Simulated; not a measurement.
# GePt: convergence and level of theory in optics

Aim: to see which settings the spectrum of GePt depends on, and what each costs.

Calculated with an electronic-structure code; DFT, PBE, plane-wave PAW, default files, scalar-relativistic, independent-particle optical response without local fields.

Most raw output is cut from this account.

### 1. The starting structure

It takes space group Pnma (No. 62, orthorhombic). Conventional cell: a = 5.719 Å, b = 3.697 Å, c = 6.084 Å, α = 90.00°, β = 90.00°, γ = 90.00°. Nearest to Pt lie 6 Ge at 2.48 to 2.65 Å. Nearest to Ge lie 6 Pt at 2.48 to 2.65 Å. Farther neighbours are not listed.

Structure file:

```cif
data_structure
_symmetry_space_group_name_H-M 'Pnma'
_symmetry_Int_Tables_number 62
_cell_length_a 5.7190
_cell_length_b 3.6970
_cell_length_c 6.0840
_cell_angle_alpha 90.000
_cell_angle_beta 90.000
_cell_angle_gamma 90.000
_cell_volume 128.63
loop_
_atom_site_label
_atom_site_type_symbol
_atom_site_symmetry_multiplicity
_atom_site_Wyckoff_symbol
_atom_site_fract_x
_atom_site_fract_y
_atom_site_fract_z
_atom_site_occupancy
Pt1 Pt 4 c 0.00050 0.75000 0.80920 1
Ge1 Ge 4 c 0.81500 0.75000 0.41000 1
```

### 2. Spectrum

The spectrum is a sum over vertical transitions between filled and empty bands at the fixed density, so many empty bands are needed.

File input.yaml:

```yaml
crystal:
  lattice:
    - [5.719, 0.0, 0.0]
    - [0.0, 3.697, 0.0]
    - [0.0, 0.0, 6.084]
  atoms:
    - { symbol: Pt, position: [0.0005, 0.75, 0.8092] }
    - { symbol: Pt, position: [0.4995, 0.25, 0.3092] }
    - { symbol: Pt, position: [0.5005, 0.75, 0.6908] }
    - { symbol: Pt, position: [0.9995, 0.25, 0.1908] }
    - { symbol: Ge, position: [0.815, 0.75, 0.41] }
    - { symbol: Ge, position: [0.685, 0.25, 0.91] }
    - { symbol: Ge, position: [0.315, 0.75, 0.09] }
    - { symbol: Ge, position: [0.185, 0.25, 0.59] }
kpoints:
  mp_grid: { grid: [4, 6, 4] }
scf:
  occupations: { method: fermi_dirac, width: 0.05 }
hamiltonian:
  xc: pbe
  pseudopotentials: { kind: paw }
output:
  optics:
    e_range: [0, 14]
    de: 0.05
    sigma: 0.15
    drude_damping: 0.03
    nscf_kmesh: { grid: [4, 6, 4] }
    bands: { spectra_wanted_up_to: 14 }
```

Command:

```bash
dft run input.yaml --threads 4 --pin off --max-ram 8192MiB --backend cpu --events-out ev --progress --plain --runs-dir out
```

Elapsed: 4.5 min, on 4 threads of AMD EPYC 9R14 (Zen 4), shared host; peak memory 2.7 GiB; 14 min of CPU time.

Numbers from this step:

- main peak of the optical conductivity above 1 eV, first axis: 5.878 eV
- Drude plasma energy, first axis: 4.168 eV
- bands summed: 122
- spectra valid up to: 25.40 eV
- program's estimate of the k-sum error in Im epsilon: 0.11 %
- electrons in the f-sum: 63.85

The Im ε has structure finer than the step of the table below, so its rows give means over 0.5 eV, whole bins alone (the curve runs from 0.3 to 14 eV). Peaks (eV: height): E ∥ x 0.75: 39.9; E ∥ y 2.20: 28.4; E ∥ z 2.50: 25.4, 4.40: 16.9.

The Im ε by photon energy; means over each step:

```csv
photon energy (eV),E ∥ x,E ∥ y,E ∥ z
1.0,27.9,39.5,19.7
1.5,22.1,23.9,15.1
2.0,20.6,24.7,17.1
2.5,21.1,22.9,22.2
3.0,19.0,14.6,15.1
3.5,16.4,10.6,12.9
4.0,12.8,9.87,13.5
4.5,12.4,9.94,16.6
5.0,10.9,9.51,14.1
5.5,10.4,10.0,10.7
6.0,9.81,9.48,10.4
6.5,8.53,8.52,8.42
7.0,6.94,7.34,7.53
7.5,5.92,6.01,6.41
8.0,5.42,5.33,5.68
8.5,4.56,4.38,4.70
9.0,4.06,3.99,4.07
9.5,3.71,4.02,3.49
10.0,3.43,3.68,3.09
10.5,3.39,3.48,3.02
11.0,2.98,3.16,2.91
11.5,2.87,2.81,2.63
12.0,2.41,2.66,2.55
12.5,2.17,2.15,2.46
13.0,2.19,2.00,2.48
13.5,2.05,1.96,2.27
```

### 3. Functional LDA

The cell stays as it is, so only the potential changes with the functional.

This step: DFT, LDA, plane-wave PAW, default files, scalar-relativistic, independent-particle optical response without local fields.

input.yaml, as its differences from that of step 2:

```diff
@@ -19,3 +19,3 @@
 hamiltonian:
-  xc: pbe
+  xc: lda
   pseudopotentials: { kind: paw }
```

Elapsed: 4.5 min, on 4 threads; peak memory 2.7 GiB.

Numbers from this step:

| Property | Result |
| --- | --- |
| main peak of the optical conductivity above 1 eV, first axis | 3.240 eV |
| Drude plasma energy, first axis | 4.086 eV |
| spectra valid up to | 25.43 eV |
| program's estimate of the k-sum error in Im epsilon | 0.12 % |
| electrons in the f-sum | 63.93 |

The Im ε, E ∥ x has structure finer than the step of the table below, so its rows give means over 0.5 eV, whole bins alone (the curve runs from 0.3 to 14 eV). Peaks (eV: height): base run 0.75: 39.9; functional LDA 0.80: 39.9.

The runs together, line E ∥ x. The Im ε, E ∥ x by photon energy; means over each step:

```csv
photon energy (eV),base run,functional LDA
1.0,27.9,29.8
1.5,22.1,23.4
2.0,20.6,21.3
2.5,21.1,21.4
3.0,19.0,19.4
3.5,16.4,16.2
4.0,12.8,13.0
4.5,12.4,12.4
5.0,10.9,11.0
5.5,10.4,10.6
6.0,9.81,9.68
6.5,8.53,8.48
7.0,6.94,6.85
7.5,5.92,5.91
8.0,5.42,5.33
8.5,4.56,4.48
9.0,4.06,4.00
9.5,3.71,3.64
10.0,3.43,3.38
10.5,3.39,3.36
11.0,2.98,2.94
11.5,2.87,2.82
12.0,2.41,2.36
12.5,2.17,2.15
13.0,2.19,2.17
13.5,2.05,2.04
```

The conductivity's main peak above 1 eV, at 5.88 eV before, now lies at 3.24 eV and the Drude plasma energy along the first axis goes from 4.17 to 4.09 eV, at about the same cost.

### 4. Functional r2SCAN

r2SCAN is a meta-GGA; through the kinetic-energy density it tends to open gaps somewhat over a GGA.

This step: DFT, r2SCAN, plane-wave PAW, default files, scalar-relativistic, independent-particle optical response without local fields.

input.yaml, as its differences from that of step 3:

```diff
@@ -19,3 +19,3 @@
 hamiltonian:
-  xc: lda
+  xc: r2scan
   pseudopotentials: { kind: paw }
```

It took 7.3 min on 4 threads; peak memory 3.1 GiB; 18 min of CPU time.

This step gave:

| Quantity | Value |
| --- | --- |
| main peak of the optical conductivity above 1 eV, first axis | 6.226 eV |
| Drude plasma energy, first axis | 4.389 eV |
| spectra valid up to | 26.63 eV |
| program's estimate of the k-sum error in Im epsilon | 0.13 % |
| electrons in the f-sum | 66.51 |

The Im ε, E ∥ x has structure finer than the step of the table below, so its rows give means over 0.5 eV, whole bins alone (the curve runs from 0.3 to 14 eV). Peaks (eV: height): base run 0.75: 39.9; functional r2SCAN 0.75: 38.6, 1.70: 21.4.

The runs together, line E ∥ x. The Im ε, E ∥ x by photon energy; means over each step:

```csv
photon energy (eV),base run,functional r2SCAN
1.0,27.9,25.7
1.5,22.1,18.7
2.0,20.6,19.1
2.5,21.1,20.3
3.0,19.0,18.5
3.5,16.4,16.4
4.0,12.8,12.9
4.5,12.4,12.2
5.0,10.9,10.6
5.5,10.4,9.96
6.0,9.81,9.63
6.5,8.53,8.72
7.0,6.94,7.62
7.5,5.92,6.14
8.0,5.42,5.35
8.5,4.56,4.98
9.0,4.06,4.21
9.5,3.71,3.79
10.0,3.43,3.49
10.5,3.39,3.20
11.0,2.98,3.18
11.5,2.87,2.93
12.0,2.41,2.82
12.5,2.17,2.49
13.0,2.19,2.11
13.5,2.05,2.12
```

The conductivity's main peak above 1 eV goes from 5.88 to 6.23 eV and the Drude plasma energy along the first axis goes from 4.17 to 4.39 eV, at 1.6 times the base run's time.

### 5. Spin-orbit coupling

Spin-orbit coupling splits p, d and f bands, most on heavy atoms, and doubles the states to solve for.

This step: DFT, PBE, plane-wave PAW, default files, with spin-orbit coupling, independent-particle optical response without local fields.

input.yaml, as its differences from that of step 4:

```diff
@@ -19,4 +19,7 @@
 hamiltonian:
-  xc: r2scan
-  pseudopotentials: { kind: paw }
+  xc: pbe
+  pseudopotentials: { kind: paw_fr }
+magnetization:
+  noncollinear: true
+  spin_orbit: true
 output:
```

It took 14 min on 4 threads; peak memory 2.8 GiB.

The run was cut off at the time limit after its SCF cycle had converged; no result of it is taken.

### 6. Cost and result

Missteps, static runs and runs along another axis are left out of this table.

Times are for 4 threads of AMD EPYC 9R14 (Zen 4), shared host. Results by setting:

```csv
no.,run,"main peak of the optical conductivity above 1 eV, first axis (eV)","Drude plasma energy, first axis (eV)",time,memory (GiB)
1,spectrum,5.878,4.168,4.5 min,2.7
2,functional LDA,3.240,4.086,4.5 min,2.7
3,functional r2SCAN,6.226,4.389,7.3 min,3.1
```

### 7. Results

```yaml
main_peak_of_the_optical_conductivity_above_1_ev_first_axis: 5.88 eV
drude_plasma_energy_first_axis: 4.17 eV
```

In words: The Drude plasma energy along the first axis moves most in “functional r2SCAN” (+5 %) and “functional LDA” (-2 %). Along x the bare Drude plasma energy is 4.2 eV; Re ε first rises through zero at 0.63 eV, far lower, because interband transitions screen the carriers. Im ε is 35 there, so the loss peak at that energy is weak. In the base run ε includes the program's bounded estimate of what the bands above those summed add. The carriers' damping of 0.03 eV is typed, not computed; at 0.8 eV the carriers give 3 % of Im ε along the first axis; the rest comes from the sum over bands, which at low energy also holds close bands and the noise of the mesh. Spin-orbit coupling is left out of the base run although heavy atoms are present. The Fermi-Dirac width of 0.05 eV acts as an electron temperature of 580 K in the carriers' term. Besides steps told in other documents, this task had 1 step that ran out of time; those not told in a step above aren't shown.

[Logs are printed without paths, hosts, clocks, repeated set-up lines and the standing remarks that a program may print on its own settings, such as how far it seeks lower states.]

[Hosts, paths, dates, database ids (printed as entryN), source tags and the programs' standing remarks are cut or masked in the printed files.]
